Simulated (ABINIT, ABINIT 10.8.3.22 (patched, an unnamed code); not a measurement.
# LaAlH6 (R-3m): changed settings of a GW run in ABINIT

A base run on LaAlH6 (R-3m), then changed inputs.

Main program and level: ABINIT 10.8.3.22 (patched build); PBEsol and many-body steps on it, plane waves.

## (1) Starting point

The structure is trigonal, space group R-3m (No. 166). Conventional cell: a = 6.516 Å, b = 6.516 Å, c = 6.291 Å, α = 90.00°, β = 90.00°, γ = 120.00°. Nearest to La lie 12 H at 2.44 Å. Nearest to Al lie 6 H at 1.72 Å. Nearest to H lie 1 Al at 1.72 Å and 5 H at 2.29 to 2.44 Å and 2 La at 2.44 Å. Farther neighbours are not listed.

As a file:

```cif
data_structure
_symmetry_space_group_name_H-M 'P 1'
_symmetry_Int_Tables_number 1
_cell_length_a 4.3071
_cell_length_b 4.3071
_cell_length_c 4.3071
_cell_angle_alpha 98.302
_cell_angle_beta 98.302
_cell_angle_gamma 98.302
_cell_volume 77.11
loop_
_atom_site_label
_atom_site_type_symbol
_atom_site_fract_x
_atom_site_fract_y
_atom_site_fract_z
_atom_site_occupancy
La1 La 0.50000 0.50000 0.50000 1
Al2 Al 0.00000 0.00000 0.00000 1
H3 H 0.93995 0.29182 0.29182 1
H4 H 0.29182 0.93995 0.29182 1
H5 H 0.29182 0.29182 0.93995 1
H6 H 0.06005 0.70818 0.70818 1
H7 H 0.70818 0.06005 0.70818 1
H8 H 0.70818 0.70818 0.06005 1
```

The cell and positions are those that the Materials Project relaxed with its own functionals (PBE, PBE+U or r2SCAN), kept fixed. Spin-orbit coupling is left out unless a step names it.

## (2) Screening, 2×2×2 mesh, 61 bands, screening to 114.3 eV

This step: ABINIT 10.8.3.22 (patched build); RPA screening on PBEsol, plane waves, norm-conserving pseudopotentials.

The RPA dielectric matrix is built and inverted for each q.

The input, run.abi:

```
acell 3*1.0 Angstrom
rprim 
  3.258000458606 1.881007441796 2.097130288200
  -3.258000458606 1.881007441796 2.097130288200
  -0.000000000000 -3.762014883593 2.097130288200
ntypat 3
znucl 57 13 1
natom 8
typat 1 2 3 3 3 3 3 3
xred 
  0.500000000000 0.500000000000 0.500000000000
  0.000000000000 0.000000000000 0.000000000000
  0.939950120000 0.291822870000 0.291822870000
  0.291822870000 0.939950120000 0.291822870000
  0.291822870000 0.291822870000 0.939950120000
  0.060049880000 0.708177130000 0.708177130000
  0.708177130000 0.060049880000 0.708177130000
  0.708177130000 0.708177130000 0.060049880000
pp_dirpath "pseudos"
pseudos "La.upf, Al.upf, H.upf"
ecut 50
ngkpt 2 2 2
nshiftk 1
shiftk 0 0 0
kptopt 1
chksymbreak 0
istwfk *1
occopt 1
irdwfk 1
optdriver 3
nband 61
ecuteps 4.2
inclvkb 2
awtr 1
symchi 1
indata_prefix "in"
outdata_prefix "out"
tmpdata_prefix "tmp"
```

Launch:

```bash
$ abinit run.abi > log
```

What it wrote:

```text
.Version 10.8.3.22 of ABINIT. v10.8.2 released Aug 2026.

 Symmetries : space group R-3 m (#166); Bravais hR (rhombohedral)
[... echo of the input left out ...]
== DATASET  1 ==================================================================
-   mpi_nproc: 1, omp_nthreads: -1 (-1 if OMP is not activated)

--- !DatasetInfo
iteration_state: {dtset: 1, }
dimensions: {natom: 8, nkpt: 4, mband: 61, nsppol: 1, nspinor: 1, nspden: 1, mpw: 8790, }
cutoff_energies: {ecut:  50.0, pawecutdg:  -1.0, }
electrons: {nelect:   2.00000000E+01, charge:   0.00000000E+00, occopt:   1.00000000E+00, tsmear:   1.00000000E-02, }

 SCREENING: Calculation of the susceptibility and dielectric matrices

 Based on a program developped by R.W. Godby, V. Olevano, G. Onida, and L. Reining.
 Incorporated in ABINIT by V. Olevano, G.-M. Rignanese, and M. Torrent.
.Using double precision arithmetic ; gwpc =  8

[... cell and pseudopotentials left out ...]
--------------------------------------------------------------------------------

 ==== K-mesh for the wavefunctions ====
 Number of points in the irreducible wedge :     4
[... list of points left out ...]
 Together with 12 symmetry operations and time-reversal symmetry
 yields     8 points in the full Brillouin Zone.

 ==== Q-mesh for the screening function ====
 Number of points in the irreducible wedge :     4
[... list of points left out ...]
 Together with 12 symmetry operations and time-reversal symmetry
 yields     8 points in the full Brillouin Zone.

 setmesh: FFT mesh size selected  =    36x   36x   36
          total number of points  =        46656

 vcoul_init : cutoff-mode = AUXILIARY_FUNCTION
 q-points for optical limit:   1
     1)      0.000010    0.000020    0.000030

- screening: taking advantage of time-reversal symmetry
- Maximum band index for partially occupied states nbvw = 10
- Remaining bands to be divided among processors   nbcw = 51
- Number of bands treated by each node ~51

 Number of electrons calculated from density =   20.0000; Expected =   20.0000
 average of density, n =  0.038434
 r_s =    1.8382
 omega_plasma =   18.9109 [eV]

 calculating chi0 at frequencies [eV] :
  1    0.000000E+00    0.000000E+00
  2    0.000000E+00    1.891094E+01

--------------------------------------------------------------------------------
  q-point number  1        q = ( 0.000000, 0.000000, 0.000000) [r.l.u.]
--------------------------------------------------------------------------------
[... chi0 elements left out ...]
 For q-point:  0.000010 0.000020 0.000030
  dielectric constant =   8.1047
  dielectric constant without local fields =   8.9929

  Average fulfillment of the sum rule on Im[epsilon] for q-point    1 :     65.07  [%]
[... wings left out ...]
  q-point number  2        q = ( 0.500000, 0.000000, 0.000000) [r.l.u.]
--------------------------------------------------------------------------------
[... chi0 elements left out ...]
  Average fulfillment of the sum rule on Im[epsilon] for q-point    2 :     77.48  [%]

 [... 2 further q-points ...]
```

It took 21 s on 1 MPI rank of Arm Neoverse V1, shared host; peak memory 0.4 GiB.

Numbers from this step:

* ε∞ with local fields, on this mesh, along the program's q direction: 8.105
* the same without local fields: 8.993
* plasma frequency: 18.91 eV
* plane waves in the screening matrix: 213

Local fields lower ε∞ by 10 %. On a Γ-centred mesh this coarse the value itself is usually too large, while a short band sum pulls it down.

## (3) Base

The self-energy is evaluated for the states that the input lists, and the levels follow from it, in one-shot runs by the linearised quasiparticle equation.

This step: G0W0 on PBEsol, plane waves, norm-conserving pseudopotentials.

Edit run.abi of step 2 so:

```diff
@@ -29,8 +29,19 @@
 irdwfk 1
-optdriver 3
+optdriver 4
 nband 61
+gwcalctyp 0
+ecutsigx 50
+symsigma 1
+nkptgw 3
+kptgw 
+  0.5000000000 0.0000000000 0.0000000000
+  0.0000000000 0.0000000000 0.0000000000
+  0.5000000000 0.5000000000 0.0000000000
+bdgw 
+  9 12
+  8 12
+  9 12
 ecuteps 4.2
-inclvkb 2
-awtr 1
-symchi 1
+irdscr 1
+ppmodel 1
 indata_prefix "in"
```

Launch:

```bash
$ abinit run.abi > log
```

What it wrote:

```text
.Version 10.8.3.22 of ABINIT. v10.8.2 released Aug 2026.

 Symmetries : space group R-3 m (#166); Bravais hR (rhombohedral)
[... echo of the input left out ...]
== DATASET  1 ==================================================================
-   mpi_nproc: 1, omp_nthreads: -1 (-1 if OMP is not activated)

--- !DatasetInfo
iteration_state: {dtset: 1, }
dimensions: {natom: 8, nkpt: 4, mband: 61, nsppol: 1, nspinor: 1, nspden: 1, mpw: 8790, }
cutoff_energies: {ecut:  50.0, pawecutdg:  -1.0, }
electrons: {nelect:   2.00000000E+01, charge:   0.00000000E+00, occopt:   1.00000000E+00, tsmear:   1.00000000E-02, }

 SIGMA: Calculation of the GW corrections

 Based on a program developped by R.W. Godby, V. Olevano, G. Onida, and L. Reining.
 Incorporated in ABINIT by V. Olevano, G.-M. Rignanese, and M. Torrent.
.Using double precision arithmetic ; gwpc =  8

[... cell and pseudopotentials left out ...]
--------------------------------------------------------------------------------

 ==== K-mesh for the wavefunctions ====
 Number of points in the irreducible wedge :     4
[... list of points left out ...]
 Together with 12 symmetry operations and time-reversal symmetry
 yields     8 points in the full Brillouin Zone.

 ==== Q-mesh for screening function ====
 Number of points in the irreducible wedge :     4
[... list of points left out ...]
 Together with 12 symmetry operations and time-reversal symmetry
 yields     8 points in the full Brillouin Zone.

 vcoul_init : cutoff-mode = AUXILIARY_FUNCTION
 q-points for optical limit:   1
     1)      0.000010    0.000020    0.000030
 setmesh: FFT mesh size selected  =    54x   54x   54
          total number of points  =       157464

 Number of electrons calculated from density =   20.0000; Expected =   20.0000
 average of density, n =  0.038434
 r_s =    1.8382
 omega_plasma =   18.9109 [eV]

 === KS Band Gaps ===
  >>>> For spin  1
   Minimum direct gap =   3.0388 [eV], located at k-point      :   0.5000  0.5000  0.0000
   Fundamental gap    =   2.3022 [eV], Top of valence bands at :   0.5000  0.0000  0.0000
                                       Bottom of conduction at :   0.0000  0.0000  0.0000
 SIGMA fundamental parameters:
 PLASMON POLE MODEL  1
 number of plane-waves for SigmaX                 8773
 number of plane-waves for SigmaC and W            213
 number of plane-waves for wavefunctions          8773
 number of bands                                    61
 number of independent spin polarizations            1
 number of spinorial components                      1
 number of k-points in IBZ                           4
 number of q-points in IBZ                           4
 number of symmetry operations                      12
 number of k-points in BZ                            8
 number of q-points in BZ                            8
 number of frequencies for dSigma/dE                 9
 frequency step for dSigma/dE [eV]                0.25
 number of omega for Sigma on real axis              0
 max omega for Sigma on real axis  [eV]           0.00
 zcut for avoiding poles [eV]                     0.10

 EPSILON^-1 parameters (SCR file):
 dimension of the eps^-1 matrix on file            213
 dimension of the eps^-1 matrix used               213
 number of plane-waves for wavefunctions          8773
 number of bands                                    61
 number of q-points in IBZ                           4
 number of frequencies                               2
 number of real frequencies                          1
 number of imag frequencies                          1

 matrix elements of self-energy operator (all in [eV])

 Perturbative Calculation

--- !SelfEnergy_ee
iteration_state: {dtset: 1, }
kpoint     : [   0.500,    0.000,    0.000, ]
spin       : 1
KS_gap     :    3.078
QP_gap     :    3.977
Delta_QP_KS:    0.899
data: !SigmaeeData |
     Band     E0 <VxcDFT>   SigX SigC(E0)      Z dSigC/dE  Sig(E)    E-E0       E
        9   3.401 -12.049 -14.573   2.377   0.779  -0.284 -12.163  -0.114   3.287
       10   3.747 -12.221 -14.608   2.293   0.780  -0.281 -12.294  -0.073   3.674
       11   6.825 -10.138  -5.192  -3.917   0.802  -0.246  -9.312   0.826   7.651
       12   6.965 -14.189  -3.458  -6.690   0.739  -0.353 -11.202   2.987   9.952

--- !SelfEnergy_ee
iteration_state: {dtset: 1, }
kpoint     : [   0.000,    0.000,    0.000, ]
spin       : 1
KS_gap     :    3.975
QP_gap     :    5.322
Delta_QP_KS:    1.347
data: !SigmaeeData |
     Band     E0 <VxcDFT>   SigX SigC(E0)      Z dSigC/dE  Sig(E)    E-E0       E
        8   1.966 -11.363 -14.785   2.881   0.771  -0.297 -11.780  -0.417   1.549
        9   1.966 -11.363 -14.785   2.881   0.771  -0.297 -11.780  -0.417   1.549
[...]
--- !SelfEnergy_ee
iteration_state: {dtset: 1, }
kpoint     : [   0.500,    0.500,    0.000, ]
spin       : 1
KS_gap     :    3.039
QP_gap     :    4.197
Delta_QP_KS:    1.158
data: !SigmaeeData |
     Band     E0 <VxcDFT>   SigX SigC(E0)      Z dSigC/dE  Sig(E)    E-E0       E
[...]
10   3.090 -11.471 -14.221   2.355   0.782  -0.279 -11.780  -0.309   2.781
       11   6.128 -10.055  -5.191  -3.811   0.806  -0.240  -9.206   0.849   6.977
       12   7.011 -14.961  -3.604  -6.951   0.731  -0.368 -11.739   3.222  10.233

== END DATASET(S) ==============================================================
================================================================================

 -outvars: echo values of variables after computation  --------
           etotal      0.0000000000E+00
            nband          61
             nkpt           4
          spgroup         166
 [... the other variables as echoed above ...]

 Calculation completed.
```

It took 15 s on 1 MPI rank; peak memory 0.3 GiB.

Numbers from this step:

```
G0W0 gap on the points computed              : 3.303 eV
starting gap on the mesh                     : 2.302 eV
k of the valence top                         : 0.5, 0, 0
k of the conduction bottom                   : 0.5, 0.5, 0
Z at the valence top                         : 0.78
Z at the conduction bottom                   : 0.806
least direct G0W0 gap on the computed points : 3.977 eV
```

The gap on the mesh goes from 2.30 eV to 3.30 eV, a correction of +1.00 eV.

## (4) Smaller part of the screening matrix

Edit run.abi of step 3 so:

```diff
@@ -43,3 +43,3 @@
   9 12
-ecuteps 4.2
+ecuteps 1.1
 irdscr 1
```

Launch:

```bash
$ abinit run.abi > log
```

What it wrote:

```text
.Version 10.8.3.22 of ABINIT. v10.8.2 released Aug 2026.

 Symmetries : space group R-3 m (#166); Bravais hR (rhombohedral)
[... echo of the input left out ...]
== DATASET  1 ==================================================================
-   mpi_nproc: 1, omp_nthreads: -1 (-1 if OMP is not activated)

--- !DatasetInfo
iteration_state: {dtset: 1, }
dimensions: {natom: 8, nkpt: 4, mband: 61, nsppol: 1, nspinor: 1, nspden: 1, mpw: 8790, }
cutoff_energies: {ecut:  50.0, pawecutdg:  -1.0, }
electrons: {nelect:   2.00000000E+01, charge:   0.00000000E+00, occopt:   1.00000000E+00, tsmear:   1.00000000E-02, }

 SIGMA: Calculation of the GW corrections

 Based on a program developped by R.W. Godby, V. Olevano, G. Onida, and L. Reining.
 Incorporated in ABINIT by V. Olevano, G.-M. Rignanese, and M. Torrent.
.Using double precision arithmetic ; gwpc =  8

[... cell and pseudopotentials left out ...]
--------------------------------------------------------------------------------

 ==== K-mesh for the wavefunctions ====
 Number of points in the irreducible wedge :     4
[... list of points left out ...]
 Together with 12 symmetry operations and time-reversal symmetry
 yields     8 points in the full Brillouin Zone.

 ==== Q-mesh for screening function ====
 Number of points in the irreducible wedge :     4
[... list of points left out ...]
 Together with 12 symmetry operations and time-reversal symmetry
 yields     8 points in the full Brillouin Zone.

 vcoul_init : cutoff-mode = AUXILIARY_FUNCTION
 q-points for optical limit:   1
     1)      0.000010    0.000020    0.000030
 setmesh: FFT mesh size selected  =    54x   54x   54
          total number of points  =       157464

 Number of electrons calculated from density =   20.0000; Expected =   20.0000
[...]
number of plane-waves for wavefunctions          8773
 number of bands                                    61
 number of q-points in IBZ                           4
 number of frequencies                               2
 number of real frequencies                          1
 number of imag frequencies                          1

 matrix elements of self-energy operator (all in [eV])

 Perturbative Calculation

--- !SelfEnergy_ee
iteration_state: {dtset: 1, }
kpoint     : [   0.500,    0.000,    0.000, ]
spin       : 1
KS_gap     :    3.078
QP_gap     :    3.937
Delta_QP_KS:    0.858
data: !SigmaeeData |
     Band     E0 <VxcDFT>   SigX SigC(E0)      Z dSigC/dE  Sig(E)    E-E0       E
        9   3.401 -12.049 -14.573   2.492   0.807  -0.240 -12.075  -0.026   3.375
       10   3.747 -12.221 -14.608   2.419   0.809  -0.237 -12.195   0.026   3.773
       11   6.825 -10.138  -5.192  -3.857   0.811  -0.233  -9.254   0.884   7.709
[...]
--- !SelfEnergy_ee
iteration_state: {dtset: 1, }
kpoint     : [   0.000,    0.000,    0.000, ]
spin       : 1
KS_gap     :    3.975
QP_gap     :    5.348
Delta_QP_KS:    1.373
data: !SigmaeeData |
     Band     E0 <VxcDFT>   SigX SigC(E0)      Z dSigC/dE  Sig(E)    E-E0       E
[...]
--- !SelfEnergy_ee
iteration_state: {dtset: 1, }
kpoint     : [   0.500,    0.500,    0.000, ]
spin       : 1
KS_gap     :    3.039
QP_gap     :    4.225
Delta_QP_KS:    1.186
data: !SigmaeeData |
     Band     E0 <VxcDFT>   SigX SigC(E0)      Z dSigC/dE  Sig(E)    E-E0       E
[...]
11   6.128 -10.055  -5.191  -3.768   0.814  -0.228  -9.163   0.892   7.021
       12   7.011 -14.961  -3.604  -5.816   0.763  -0.310 -10.732   4.228  11.239

== END DATASET(S) ==============================================================
================================================================================

 -outvars: echo values of variables after computation  --------
           etotal      0.0000000000E+00
            nband          61
             nkpt           4
          spgroup         166
 [... the other variables as echoed above ...]

 Calculation completed.
```

Run time: 6.1 s. Hardware: 1 MPI rank; peak memory 0.24 GiB.

Numbers from this step:

```
G0W0 gap on the points computed              : 3.248 eV
starting gap on the mesh                     : 2.302 eV
k of the valence top                         : 0.5, 0, 0
k of the conduction bottom                   : 0.5, 0.5, 0
Z at the valence top                         : 0.809
Z at the conduction bottom                   : 0.814
least direct G0W0 gap on the computed points : 3.936 eV
```

(Continued in part 2 of 2.)

[Paths, hosts, dates, memory and timing lines, banners, echoed tables and standing remarks are left out of the program output.]

[Logs are printed without paths, hosts, clocks, repeated set-up lines and the standing remarks that a program may print on its own settings, such as how far it seeks lower states.]

[Runs of the session that timed out or met a known fault of the program may be left out.]

[Hosts, paths, dates, database ids (printed as entryN), source tags and the programs' standing remarks are cut or masked in the printed files.]

[G0W0 gaps are taken among the corrected bands and points alone; a level outside them can change the order at an edge.]

[Where the unnamed code stands beside ABINIT at settings called matched, ABINIT's density can come from a denser mesh and the files from another edition; pairs whose starting gaps differed by over 0.03 eV were left out, so agreement reads better than it is.]
